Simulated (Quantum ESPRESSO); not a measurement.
## TePb: pressure against volume, fitted and tested on a withheld row

System: TePb, 1 Te and 1 Pb in the cell, space group Fm-3m. From the study “TePb (Fm-3m): modes at Γ and the response to a field”.

Method: DFT PBE, scalar-relativistic, plane waves, GBRV ultrasoft pseudopotentials (Quantum ESPRESSO 7.5). Settings shared by all rows: cutoff 50 Ry, 8×8×8 k-mesh, fixed occupations, SCF threshold 1.00e-12 Ry. Spin-orbit coupling is left out, which can matter for the heavy elements here.

Each row is one run; the cell is scaled evenly and the fractional positions agree within 0.0002.

The table, with one value held back (times on 4 MPI ranks of Arm Neoverse V2, shared host):

```
volume (Å³/atom)  pressure (GPa)  time
          33.209           2.740  11 s
          34.269           1.246  10 s
          35.329          -0.018  14 s
          36.389               ?  12 s
          37.449          -1.995  18 s
```

**Question.** What pressure should the row at volume = 36.389 Å³/atom hold? Fit a suitable law to the other rows.

**Law.** The bulk modulus is B = −dP/d ln V, and it changes with volume, so the pressure is fitted as a parabola in u = ln(V/35.329). In symbols, P = c0 + c1 u + c2 u², with pressure in GPa.

**Fit.** Least squares on 4 rows gives c0 = -0.021931, c1 = -39.062 and c2 = 89.5145.

```
volume (Å³/atom)          u  computed      fit  computed − fit
          33.209  -0.061883     2.740   2.7382          0.0018
          34.269  -0.030463     1.246   1.2511         -0.0051
          35.329          0    -0.018  -0.0219          0.0039
          37.449   0.058276    -1.995  -1.9943         -0.0007
```

At V = 35.329, where u = 0, the slope gives B = −dP/d ln V = 39.1 GPa. The fit crosses zero pressure at u = -5.6e-4, V = 35.31 Å³/atom.

**Prediction.** At volume = 36.389 Å³/atom, u = 0.029562, so the law predicts -1.0985 GPa. The computed value is -1.088 GPa, 0.0105 above the prediction (1.0 % of it). The row lies between fitted rows, so this is an interpolation.

[Host names and launcher messages were left out of these logs when they were recorded.]

[Logs are printed without paths, hosts, clocks, repeated set-up lines and the standing remarks that a program may print on its own settings, such as how far it seeks lower states.]

[Hosts, paths, dates, database ids (printed as entryN), source tags and the programs' standing remarks are cut or masked in the printed files.]
